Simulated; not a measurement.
In doubt: one-shot GW on d or f shells is unsure (in some of the runs), so the values of those runs are not to be relied on; a part-filled 4f shell, where there is one, can sit in one of many states (in some of the runs), so energies may not be the lowest and differences between runs may mislead.

System: BaSrCeSnO6 (F-43m).

```
Ba Sr Ce Sn O
1.0
     0.00000    4.30146    4.30146
     4.30146    0.00000    4.30146
     4.30146    4.30146    0.00000
Ba Sr Ce Sn O
1 1 1 1 6
Cartesian
  2.1507 2.1507 2.1507
  6.4522 6.4522 6.4522
  0.0000 0.0000 0.0000
  4.3015 4.3015 4.3015
  2.2202 4.3015 4.3015
  6.3827 4.3015 4.3015
  4.3015 4.3015 6.3827
  4.3015 4.3015 2.2202
  4.3015 2.2202 4.3015
  4.3015 6.3827 4.3015
```

The cell and positions are those that the Materials Project relaxed with its own functionals (PBE, PBE+U or r2SCAN), kept fixed. Spin-orbit coupling is left out unless a run names it.

Gaps computed with an electronic-structure code without a self-energy: LDA 2.22 eV, PBEsol 2.25 eV, PBE 2.26 eV, PBE+SOC 2.20 eV, r2SCAN 2.56 eV, HSE06 4.24 eV and PBE0 5.02 eV. The mean ε∞ by PBE perturbation theory is 4.81.

Q: What gap should G0W0 on PBE give (4×4×4 mesh, 872 empty bands, screening to 180 eV, PAW set soft_1 files)?

About 4.80 eV: on its mesh the run moves the gap from 2.26 eV by +2.55 eV. A band edge moves to another state on the way. Among the scalar-relativistic levels given, PBE0 is nearest (+0.22 eV). One-shot corrections scale roughly with one over ε∞, here 0.21. Spin-orbit coupling is not in that value; its −0.06 eV at the PBE level would bring it to about 4.75 eV. Bands and cutoff are finite, so the gap is not at the basis limit. The miss can reach some tenths of an eV and take either sign; the mesh is an error of its own. Empty 4f levels lie among the conduction bands. Their place in the start is unsure; it enters the screening, and the edge itself where they lie low. The runs have no spin polarisation. For a closed low-spin shell that is the natural state; where a d or f shell is open it is a constraint, and the gap is then not the crystal's own. The compound holds f electrons or empty f levels, where one-shot G0W0 is unsure. The many-body steps are scalar-relativistic: spin-orbit coupling is not in them. The program marks a band-edge row as in doubt, so the gap is less sure than its digits.

Wall times in the study that this comes from, which may hold more runs than are used here (BaSrCeSnO6, 10 atoms), all on 1 × NVIDIA H100 80GB HBM3 (shared by up to 6 runs) with 2 threads of AMD EPYC 7R13 (Zen 3), shared host:

| run | level | k-mesh | cutoff | empty bands | screening cutoff | frequencies | wall time |
| --- | --- | --- | --- | --- | --- | --- | --- |
| SCF and bands | PBE | 6×6×6 | 420 eV | – | – | – | 9 s |
| G0W0 | PBE | 4×4×4 | 420 eV | 872 | 180 eV | contour deformation | 59 s |
| SCF and bands | HSE06 | 4×4×4 | 420 eV | – | – | – | 39 s |
| SCF and bands | r2SCAN | 6×6×6 | 500 eV | – | – | – | 14 s |
| SCF and bands | PBE, spin-orbit | 6×6×6 | 420 eV | – | – | – | 10 s |
| dielectric response | PBE | 4×4×4 | 420 eV | – | – | – | 48 s |
| SCF and bands | PBE0 | 4×4×4 | 420 eV | – | – | – | 38 s |
| SCF and bands | LDA | 6×6×6 | 420 eV | – | – | – | 7.8 s |
| SCF and bands | PBEsol | 6×6×6 | 420 eV | – | – | – | 11 s |

[Paths, hosts, dates, memory and timing lines, banners, echoed tables and standing remarks are left out of the program output.]

[Logs are printed without paths, hosts, clocks, repeated set-up lines and the standing remarks that a program may print on its own settings, such as how far it seeks lower states.]

[Runs of the session that timed out or met a known fault of the program may be left out.]

[Cells called generated may have been cut or substituted from an entry of the Crystallography Open Database or the Materials Project.]

[Hosts, paths, dates, database ids (printed as entryN), source tags and the programs' standing remarks are cut or masked in the printed files.]
